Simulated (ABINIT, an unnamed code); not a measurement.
# Quasiparticle gap of BaS (Fm-3m) in ABINIT, part 2 of 3

How does a plane-wave GW calculation on BaS (Fm-3m) run from the first input to the gap?

ABINIT 10.8.3.22 (patched build); LDA and many-body steps on it, plane waves. Known limits of the many-body steps: not at the basis limit; no spin-orbit coupling.

So far. Step 2 (Ground state): The gap is indirect, with the least direct gap 0.13 eV higher.

**3. Bands along the symmetry lines**

Level of this step: DFT, LDA, plane waves, norm-conserving pseudopotentials (ABINIT).

The cheap functional maps the bands first; the places of the edges decide which points the dearer methods must see.

Contents of run.abi:

```
acell 3*1.0 Angstrom
rprim 
  0.000000000000 3.193750000000 3.193750000000
  3.193750000000 0.000000000000 3.193750000000
  3.193750000000 3.193750000000 0.000000000000
ntypat 2
znucl 56 16
natom 2
typat 1 2
xred 
  0.000000000000 0.000000000000 0.000000000000
  0.500000000000 0.500000000000 0.500000000000
pp_dirpath "pseudos"
pseudos "Ba.upf, S.upf"
ecut 21
iscf -2
irdden 1
kptopt 0
nkpt 50
kpt 
  0.00000000 0.00000000 0.00000000
  0.06250000 0.00000000 0.06250000
  0.12500000 0.00000000 0.12500000
  0.18750000 0.00000000 0.18750000
  0.25000000 0.00000000 0.25000000
  0.31250000 0.00000000 0.31250000
  0.37500000 0.00000000 0.37500000
  0.43750000 0.00000000 0.43750000
  0.50000000 0.00000000 0.50000000
  0.51562500 0.03125000 0.51562500
  0.53125000 0.06250000 0.53125000
  0.54687500 0.09375000 0.54687500
  0.56250000 0.12500000 0.56250000
  0.57812500 0.15625000 0.57812500
  0.59375000 0.18750000 0.59375000
  0.60937500 0.21875000 0.60937500
  0.62500000 0.25000000 0.62500000
  0.37500000 0.37500000 0.75000000
  0.32812500 0.32812500 0.65625000
  0.28125000 0.28125000 0.56250000
  0.23437500 0.23437500 0.46875000
  0.18750000 0.18750000 0.37500000
  0.14062500 0.14062500 0.28125000
  0.09375000 0.09375000 0.18750000
  0.04687500 0.04687500 0.09375000
  0.00000000 0.00000000 0.00000000
  0.06250000 0.06250000 0.06250000
  0.12500000 0.12500000 0.12500000
  0.18750000 0.18750000 0.18750000
  0.25000000 0.25000000 0.25000000
  0.31250000 0.31250000 0.31250000
  0.37500000 0.37500000 0.37500000
  0.43750000 0.43750000 0.43750000
  0.50000000 0.50000000 0.50000000
  0.50000000 0.46875000 0.53125000
  0.50000000 0.43750000 0.56250000
  0.50000000 0.40625000 0.59375000
  0.50000000 0.37500000 0.62500000
  0.50000000 0.34375000 0.65625000
  0.50000000 0.31250000 0.68750000
  0.50000000 0.28125000 0.71875000
  0.50000000 0.25000000 0.75000000
  0.50000000 0.21875000 0.71875000
  0.50000000 0.18750000 0.68750000
  0.50000000 0.15625000 0.65625000
  0.50000000 0.12500000 0.62500000
  0.50000000 0.09375000 0.59375000
  0.50000000 0.06250000 0.56250000
  0.50000000 0.03125000 0.53125000
  0.50000000 0.00000000 0.50000000
istwfk *1
nband 15
nbdbuf 2
tolwfr 1e-08
nstep 40
prtwf 0
prtvol 0
indata_prefix "in"
outdata_prefix "out"
tmpdata_prefix "tmp"
```

Command:

```sh
> abinit run.abi > log
```

Numbers of over 12 decimals in the logs are rounded to 6 here.

Output:

```text
.Version 10.8.3.22 of ABINIT. v10.8.2 released Aug 2026.

 Symmetries : space group Fm -3 m (#225); Bravais cF (face-center cubic)
[... echo of the input left out ...]
== DATASET  1 ==================================================================
-   mpi_nproc: 1, omp_nthreads: -1 (-1 if OMP is not activated)

--- !DatasetInfo
iteration_state: {dtset: 1, }
dimensions: {natom: 2, nkpt: 50, mband: 15, nsppol: 1, nspinor: 1, nspden: 1, mpw: 2085, }
cutoff_energies: {ecut:  21.0, pawecutdg:  -1.0, }
electrons: {nelect:   1.60000000E+01, charge:   0.00000000E+00, occopt:   1.00000000E+00, tsmear:   1.00000000E-02, }

 Real(R)+Recip(G) space primitive vectors, cartesian coordinates (Bohr,Bohr^-1):
 R(1)=  0.0000000  6.0353128  6.0353128  G(1)= -0.0828457  0.0828457  0.0828457
 R(2)=  6.0353128  0.0000000  6.0353128  G(2)=  0.0828457 -0.0828457  0.0828457
 R(3)=  6.0353128  6.0353128  0.0000000  G(3)=  0.0828457  0.0828457 -0.0828457
 Unit cell volume ucvol=  4.3967255E+02 bohr^3
 Angles (23,13,12)=  6.00000000E+01  6.00000000E+01  6.00000000E+01 degrees

 getcut: wavevector=  0.0000  0.0000  0.0000  ngfft=  36  36  36
         ecut(hartree)=     21.000   => boxcut(ratio)=   2.04462

--- Pseudopotential description ------------------------------------------------
- Ba Generated using ONCVPSP code by D. R. Hamann
- 56.00000  10.00000  180309                  znucl, zion, pspdat
12 -1012 2 -1 1912                            pspcod,pspxc,lmax,lloc,mmax
     nproj     2     2     2
  pspatm : epsatm=   25.95172157
         --- l  ekb(1:nproj) -->
             0    6.668455    0.685657
             1    5.046948    0.410312
             2    2.551809    0.419281
 pspatm: atomic psp has been read  and splines computed

- S Generated using ONCVPSP code by D. R. Hamann
- 16.00000   6.00000  180309                  znucl, zion, pspdat
12 -1012 2 -1 1132                            pspcod,pspxc,lmax,lloc,mmax
     nproj     2     2     2
  pspatm : epsatm=    8.64647033
         --- l  ekb(1:nproj) -->
[...]
pspatm: atomic psp has been read  and splines computed

--------------------------------------------------------------------------------

================================================================================
 prteigrs : about to open file out_EIG
 Non-SCF case, kpt    1 (  0.00000  0.00000  0.00000), residuals and eigenvalues=
  5.65E-09  3.69E-09  4.09E-09  9.39E-09  8.32E-09  6.55E-09  6.71E-09  3.17E-09
  6.74E-09  1.70E-09  2.85E-09  9.96E-09  3.21E-09  3.41E-09  1.42E-08
 -8.3003E-01 -2.7821E-01 -2.7821E-01 -2.7821E-01 -2.5031E-01  1.2849E-01
  1.2849E-01  1.2849E-01  2.5058E-01  2.6618E-01  2.6618E-01  2.6618E-01
[...]
Non-SCF case, kpt    2 (  0.06250  0.00000  0.06250), residuals and eigenvalues=
  4.86E-09  1.69E-09  3.09E-09  5.36E-09  5.49E-09  4.92E-09  1.09E-09  1.66E-09
[...]
5.28E-09  1.08E-09  2.38E-09  3.31E-09  1.23E-09  6.87E-10  8.53E-10  4.05E-09
  4.81E-09  2.94E-09  2.73E-09  5.15E-09  3.82E-09  3.93E-09  8.39E-09
[...]
Non-SCF case, kpt   49 (  0.50000  0.03125  0.53125), residuals and eigenvalues=
[...]
Non-SCF case, kpt   50 (  0.50000  0.00000  0.50000), residuals and eigenvalues=
[...]
-8.2788E-01 -2.9672E-01 -2.8551E-01 -2.8551E-01 -2.4669E-01  1.0942E-01
  1.2368E-01  1.2368E-01  2.0008E-01  3.4389E-01  3.4543E-01  4.0259E-01
[...]
--- !ResultsGS
iteration_state: {dtset: 1, }
comment   : Summary of ground state results
lattice_vectors:
- [  0.0000000,   6.0353128,   6.0353128, ]
- [  6.0353128,   0.0000000,   6.0353128, ]
- [  6.0353128,   6.0353128,   0.0000000, ]
lattice_lengths: [   8.53522,    8.53522,    8.53522, ]
lattice_angles: [ 60.000,  60.000,  60.000, ] # degrees, (23, 13, 12)
lattice_volume:   4.3967255E+02
convergence: {deltae:  0.000E+00, res2:  0.000E+00, residm:  9.991E-09, diffor:  0.000E+00, }
etotal    :  -3.93841144E+01
entropy   :   0.00000000E+00
fermie    :   1.28490472E-01
cartesian_stress_tensor: null
pressure_GPa: null
xred      :
- [  0.0000E+00,   0.0000E+00,   0.0000E+00, Ba]
- [  5.0000E-01,   5.0000E-01,   5.0000E-01,  S]
cartesian_forces: null
force_length_stats: {min: null, max: null, mean: null, }

 Integrated electronic density in atomic spheres:
 ------------------------------------------------
 Atom  Sphere_radius  Integrated_density
[...]
================================================================================

 ----iterations are completed or convergence reached----

 Mean square residual over all n,k,spin=   46.636E-10; max=  99.913E-10
 reduced coordinates (array xred) for    2 atoms
       0.000000000000      0.000000000000      0.000000000000
       0.500000000000      0.500000000000      0.500000000000

 cartesian coordinates (angstrom) at end:
    1      0.000000     0.000000     0.000000
    2      3.193750     3.193750     3.193750
 length scales=  1.889726125908  1.889726125908  1.889726125908 bohr
              =  1.000000000000  1.000000000000  1.000000000000 angstroms
 prteigrs : about to open file out_EIG
 Eigenvalues (hartree) for nkpt=  50  k points:
 kpt#   1, nband= 15, wtk=  1.00000, kpt=  0.0000  0.0000  0.0000 (reduced coord)
[...]
kpt#   2, nband= 15, wtk=  1.00000, kpt=  0.0625  0.0000  0.0625 (reduced coord)
[...]
kpt#   3, nband= 15, wtk=  1.00000, kpt=  0.1250  0.0000  0.1250 (reduced coord)
[...]
kpt#  49, nband= 15, wtk=  1.00000, kpt=  0.5000  0.0313  0.5313 (reduced coord)
  -0.82788   -0.29662   -0.28620   -0.28562   -0.24573    0.10938    0.12203    0.12311
   0.20178    0.34475    0.34797    0.39631    0.40262    0.40363    0.43675
 kpt#  50, nband= 15, wtk=  1.00000, kpt=  0.5000  0.0000  0.5000 (reduced coord)
  -0.82788   -0.29672   -0.28551   -0.28551   -0.24669    0.10942    0.12368    0.12368
   0.20008    0.34389    0.34543    0.40259    0.40259    0.40410    0.43176

== END DATASET(S) ==============================================================
================================================================================

 -outvars: echo values of variables after computation  --------
            nband          15
             nkpt          50
          spgroup         225
 [... the other variables as echoed above ...]

 Calculation completed.
```

This step gave:

* gap: 1.948 eV
* k of the valence top: 0, 0, 0
* k of the conduction bottom: 0.5, 0, 0.5
* least direct gap: 2.079 eV

The gap is 1.948 eV, as in the run before at this level.

The electronic bands at the labelled points (eV, zero at the top of the highest filled band; v1 is the highest filled band, c1 the lowest empty one):

```tsv
point	v4	v3	v2	v1	c1	c2	c3	c4
Γ	-10.31	0.00	0.00	0.00	3.32	3.75	3.75	3.75
halfway	-9.70	-1.31	-0.17	-0.17	2.64	4.49	5.24	5.63
X	-10.21	-0.52	-0.13	-0.13	1.95	5.86	5.90	7.46
halfway	-10.03	-0.53	-0.42	-0.28	2.29	6.19	6.27	6.75
U	-9.70	-0.97	-0.60	-0.54	3.14	5.82	6.52	6.67
jump to K	-9.70	-0.97	-0.60	-0.54	3.14	5.82	6.52	6.67
halfway	-9.42	-1.45	-0.89	-0.34	3.92	4.59	4.83	5.78
Γ	-10.31	0.00	0.00	0.00	3.32	3.75	3.75	3.75
halfway	-9.52	-1.19	-0.63	-0.63	3.94	4.63	4.63	5.17
L	-9.05	-1.99	-1.08	-1.08	5.43	5.45	6.23	6.23
halfway	-9.35	-1.52	-0.86	-0.78	4.53	4.73	6.57	6.78
W	-9.66	-1.13	-0.49	-0.49	4.14	4.14	6.22	6.76
halfway	-9.91	-0.67	-0.53	-0.31	2.61	6.01	6.03	6.82
X	-10.21	-0.52	-0.13	-0.13	1.95	5.86	5.90	7.46
```

The electronic bands as a text plot (rows in eV, shown from -8.0 to 4.7 only):

```
    4.5 |+ ++ ++            +++++++++ ++   ++  +      +++  +
    3.9 |+++++             +    +++++++++++++++          +++
    3.4 |++++             +          ++++                   +
    2.9 |    +++         +                                   +
    2.3 |       +++    ++                                     ++
    1.8 |          ++++                                         +
    1.3 |
    0.8 |
    0.2 |**                          ***
   -0.3 | ****************************  ****             ********
   -0.8 |  **     ***    ************      **************  ***
   -1.4 |    *****         ********         ***       *****
   -1.9 |                                      *******
   -2.4 |
   -3.0 |
   -3.5 |
   -4.0 |
   -4.6 |
   -5.1 |
   -5.6 |
   -6.1 |
   -6.7 |
   -7.2 |
   -7.7 |
         Γ           X  U|K            Γ         L        W     X
```

**4. Empty states on the mesh, 4×4×4 mesh, 43 bands**

The sums over transitions need many empty states on a uniform mesh; this step solves for them.

Contents of run.abi:

```
acell 3*1.0 Angstrom
rprim 
  0.000000000000 3.193750000000 3.193750000000
  3.193750000000 0.000000000000 3.193750000000
  3.193750000000 3.193750000000 0.000000000000
ntypat 2
znucl 56 16
natom 2
typat 1 2
xred 
  0.000000000000 0.000000000000 0.000000000000
  0.500000000000 0.500000000000 0.500000000000
pp_dirpath "pseudos"
pseudos "Ba.upf, S.upf"
ecut 21
ngkpt 4 4 4
nshiftk 1
shiftk 0 0 0
kptopt 1
chksymbreak 0
iscf -2
irdden 1
istwfk *1
nband 43
nbdbuf 4
tolwfr 1e-09
nstep 60
prtvol 0
indata_prefix "in"
outdata_prefix "out"
tmpdata_prefix "tmp"
```

Command:

```sh
> abinit run.abi > log
```

Output:

```text
.Version 10.8.3.22 of ABINIT. v10.8.2 released Aug 2026.

 Symmetries : space group Fm -3 m (#225); Bravais cF (face-center cubic)
[... echo of the input left out ...]
== DATASET  1 ==================================================================
-   mpi_nproc: 1, omp_nthreads: -1 (-1 if OMP is not activated)

--- !DatasetInfo
iteration_state: {dtset: 1, }
dimensions: {natom: 2, nkpt: 8, mband: 43, nsppol: 1, nspinor: 1, nspden: 1, mpw: 2085, }
cutoff_energies: {ecut:  21.0, pawecutdg:  -1.0, }
electrons: {nelect:   1.60000000E+01, charge:   0.00000000E+00, occopt:   1.00000000E+00, tsmear:   1.00000000E-02, }

 Real(R)+Recip(G) space primitive vectors, cartesian coordinates (Bohr,Bohr^-1):
 R(1)=  0.0000000  6.0353128  6.0353128  G(1)= -0.0828457  0.0828457  0.0828457
 R(2)=  6.0353128  0.0000000  6.0353128  G(2)=  0.0828457 -0.0828457  0.0828457
 R(3)=  6.0353128  6.0353128  0.0000000  G(3)=  0.0828457  0.0828457 -0.0828457
 Unit cell volume ucvol=  4.3967255E+02 bohr^3
 Angles (23,13,12)=  6.00000000E+01  6.00000000E+01  6.00000000E+01 degrees

 getcut: wavevector=  0.0000  0.0000  0.0000  ngfft=  36  36  36
         ecut(hartree)=     21.000   => boxcut(ratio)=   2.04462

--- Pseudopotential description ------------------------------------------------
- Ba Generated using ONCVPSP code by D. R. Hamann
- 56.00000  10.00000  180309                  znucl, zion, pspdat
12 -1012 2 -1 1912                            pspcod,pspxc,lmax,lloc,mmax
     nproj     2     2     2
  pspatm : epsatm=   25.95172157
         --- l  ekb(1:nproj) -->
             0    6.668455    0.685657
             1    5.046948    0.410312
             2    2.551809    0.419281
 pspatm: atomic psp has been read  and splines computed

- S Generated using ONCVPSP code by D. R. Hamann
- 16.00000   6.00000  180309                  znucl, zion, pspdat
12 -1012 2 -1 1132                            pspcod,pspxc,lmax,lloc,mmax
     nproj     2     2     2
  pspatm : epsatm=    8.64647033
         --- l  ekb(1:nproj) -->
[...]
pspatm: atomic psp has been read  and splines computed

--------------------------------------------------------------------------------

================================================================================
 prteigrs : about to open file out_EIG
 Non-SCF case, kpt    1 (  0.00000  0.00000  0.00000), residuals and eigenvalues=
  2.28E-10  1.59E-10  3.20E-10  8.69E-10  1.33E-10  1.92E-10  2.99E-10  5.02E-10
  2.42E-10  7.26E-11  2.49E-10  4.88E-10  2.01E-10  4.67E-10  6.46E-10  3.05E-10
  5.37E-10  7.37E-10  2.66E-10  3.45E-10  7.17E-10  5.06E-10  8.17E-10  1.70E-10
[...]
-8.3003E-01 -2.7821E-01 -2.7821E-01 -2.7821E-01 -2.5031E-01  1.2849E-01
  1.2849E-01  1.2849E-01  2.5058E-01  2.6618E-01  2.6618E-01  2.6618E-01
  3.0232E-01  3.0232E-01  4.3256E-01  6.7085E-01  6.7085E-01  6.7085E-01
  7.3392E-01  7.3392E-01  7.3392E-01  8.0778E-01  8.0778E-01  8.4745E-01
  8.4745E-01  8.4745E-01  8.6338E-01  8.6338E-01  8.6338E-01  9.2592E-01
  9.3166E-01  9.3166E-01  1.0423E+00  1.0423E+00  1.0423E+00  1.1470E+00
  1.1772E+00  1.1772E+00  1.1772E+00  1.2556E+00  1.2755E+00  1.2755E+00
  1.2756E+00
 prteigrs : prtvol=0 or 1, do not print more k-points.

--- !ResultsGS
iteration_state: {dtset: 1, }
comment   : Summary of ground state results
lattice_vectors:
- [  0.0000000,   6.0353128,   6.0353128, ]
- [  6.0353128,   0.0000000,   6.0353128, ]
- [  6.0353128,   6.0353128,   0.0000000, ]
lattice_lengths: [   8.53522,    8.53522,    8.53522, ]
lattice_angles: [ 60.000,  60.000,  60.000, ] # degrees, (23, 13, 12)
lattice_volume:   4.3967255E+02
convergence: {deltae:  0.000E+00, res2:  0.000E+00, residm:  9.949E-10, diffor:  0.000E+00, }
etotal    :  -3.93841144E+01
entropy   :   0.00000000E+00
fermie    :   1.28490472E-01
cartesian_stress_tensor: null
pressure_GPa: null
xred      :
- [  0.0000E+00,   0.0000E+00,   0.0000E+00, Ba]
- [  5.0000E-01,   5.0000E-01,   5.0000E-01,  S]
cartesian_forces: null
force_length_stats: {min: null, max: null, mean: null, }

 Integrated electronic density in atomic spheres:
 ------------------------------------------------
 Atom  Sphere_radius  Integrated_density
[...]
================================================================================

 ----iterations are completed or convergence reached----

 Mean square residual over all n,k,spin=   46.345E-11; max=  99.490E-11
 reduced coordinates (array xred) for    2 atoms
[...]
0.500000000000      0.500000000000      0.500000000000

 cartesian coordinates (angstrom) at end:
    1      0.000000     0.000000     0.000000
    2      3.193750     3.193750     3.193750
 length scales=  1.889726125908  1.889726125908  1.889726125908 bohr
              =  1.000000000000  1.000000000000  1.000000000000 angstroms
 prteigrs : about to open file out_EIG
 Eigenvalues (hartree) for nkpt=   8  k points:
 kpt#   1, nband= 43, wtk=  0.01563, kpt=  0.0000  0.0000  0.0000 (reduced coord)
[...]
0.84745    0.84745    0.86338    0.86338    0.86338    0.92592    0.93166    0.93166
   1.04231    1.04231    1.04231    1.14701    1.17717    1.17717    1.17717    1.25559
   1.27555    1.27555    1.27555
 prteigrs : prtvol=0 or 1, do not print more k-points.

== END DATASET(S) ==============================================================
================================================================================

 -outvars: echo values of variables after computation  --------
            nband          43
             nkpt           8
          spgroup         225
 [... the other variables as echoed above ...]

 Calculation completed.
```

This step gave:

- gap: 1.948 eV
- k of the valence top: 0, 0, 0
- k of the conduction bottom: 0.5, 0.5, 0
- least direct gap: 2.079 eV
- k points computed: 8
- lowest point of the top converged band, above the valence top: 27.97 eV

On this mesh the gap is 1.948 eV.

**5. Screening, 4×4×4 mesh, 39 bands, screening to 98 eV**

The RPA dielectric matrix is built and inverted for each q.

This step: RPA screening on LDA, plane waves, norm-conserving pseudopotentials.

run.abi, as its differences from that of step 4:

```diff
@@ -20,10 +20,11 @@
 chksymbreak 0
-iscf -2
-irdden 1
 istwfk *1
-nband 43
-nbdbuf 4
-tolwfr 1e-09
-nstep 60
-prtvol 0
+occopt 1
+irdwfk 1
+optdriver 3
+nband 39
+ecuteps 3.6
+inclvkb 2
+awtr 1
+symchi 1
 indata_prefix "in"
```

Command:

```sh
> abinit run.abi > log
```

Output:

```text
.Version 10.8.3.22 of ABINIT. v10.8.2 released Aug 2026.

 Symmetries : space group Fm -3 m (#225); Bravais cF (face-center cubic)
[... echo of the input left out ...]
== DATASET  1 ==================================================================
-   mpi_nproc: 1, omp_nthreads: -1 (-1 if OMP is not activated)

--- !DatasetInfo
iteration_state: {dtset: 1, }
dimensions: {natom: 2, nkpt: 8, mband: 39, nsppol: 1, nspinor: 1, nspden: 1, mpw: 2085, }
cutoff_energies: {ecut:  21.0, pawecutdg:  -1.0, }
electrons: {nelect:   1.60000000E+01, charge:   0.00000000E+00, occopt:   1.00000000E+00, tsmear:   1.00000000E-02, }

 SCREENING: Calculation of the susceptibility and dielectric matrices

 Based on a program developped by R.W. Godby, V. Olevano, G. Onida, and L. Reining.
 Incorporated in ABINIT by V. Olevano, G.-M. Rignanese, and M. Torrent.
.Using double precision arithmetic ; gwpc =  8

[... cell and pseudopotentials left out ...]
--------------------------------------------------------------------------------

 ==== K-mesh for the wavefunctions ====
 Number of points in the irreducible wedge :     8
[... list of points left out ...]
 Together with 48 symmetry operations and time-reversal symmetry
 yields    64 points in the full Brillouin Zone.

 ==== Q-mesh for the screening function ====
 Number of points in the irreducible wedge :     8
[... list of points left out ...]
 Together with 48 symmetry operations and time-reversal symmetry
 yields    64 points in the full Brillouin Zone.

 setmesh: FFT mesh size selected  =    25x   25x   25
          total number of points  =        15625

 vcoul_init : cutoff-mode = AUXILIARY_FUNCTION
 q-points for optical limit:   1
     1)      0.000010    0.000020    0.000030

- screening: taking advantage of time-reversal symmetry
- Maximum band index for partially occupied states nbvw = 8
- Remaining bands to be divided among processors   nbcw = 31
- Number of bands treated by each node ~31

 Number of electrons calculated from density =   16.0000; Expected =   16.0000
 average of density, n =  0.036391
 r_s =    1.8720
 omega_plasma =   18.4014 [eV]

 calculating chi0 at frequencies [eV] :
  1    0.000000E+00    0.000000E+00
  2    0.000000E+00    1.840140E+01

--------------------------------------------------------------------------------
  q-point number  1        q = ( 0.000000, 0.000000, 0.000000) [r.l.u.]
--------------------------------------------------------------------------------
[... chi0 elements left out ...]
 For q-point:  0.000010 0.000020 0.000030
  dielectric constant =   5.1020
  dielectric constant without local fields =   5.9969

  Average fulfillment of the sum rule on Im[epsilon] for q-point    1 :     58.31  [%]
[... wings left out ...]
  q-point number  2        q = ( 0.250000, 0.000000, 0.000000) [r.l.u.]
--------------------------------------------------------------------------------
[... chi0 elements left out ...]
  Average fulfillment of the sum rule on Im[epsilon] for q-point    2 :     82.81  [%]

 [... 6 further q-points ...]
```

This step gave:

```
ε∞ with local fields, on this mesh, along the program's q direction : 5.102
the same without local fields                                       : 5.997
plasma frequency                                                    : 18.40 eV
plane waves in the screening matrix                                 : 137
```

Local fields lower ε∞ by 15 %.

(Continued in part 3 of 3.)

[Paths, hosts, dates, memory and timing lines, banners, echoed tables and standing remarks are left out of the program output.]

[Logs are printed without paths, hosts, clocks, repeated set-up lines and the standing remarks that a program may print on its own settings, such as how far it seeks lower states.]

[Runs of the session that timed out or met a known fault of the program may be left out.]

[Hosts, paths, dates, database ids (printed as entryN), source tags and the programs' standing remarks are cut or masked in the printed files.]

[G0W0 gaps are taken among the corrected bands and points alone; a level outside them can change the order at an edge.]

[Where the unnamed code stands beside ABINIT at settings called matched, ABINIT's density can come from a denser mesh and the files from another edition; pairs whose starting gaps differed by over 0.03 eV were left out, so agreement reads better than it is.]
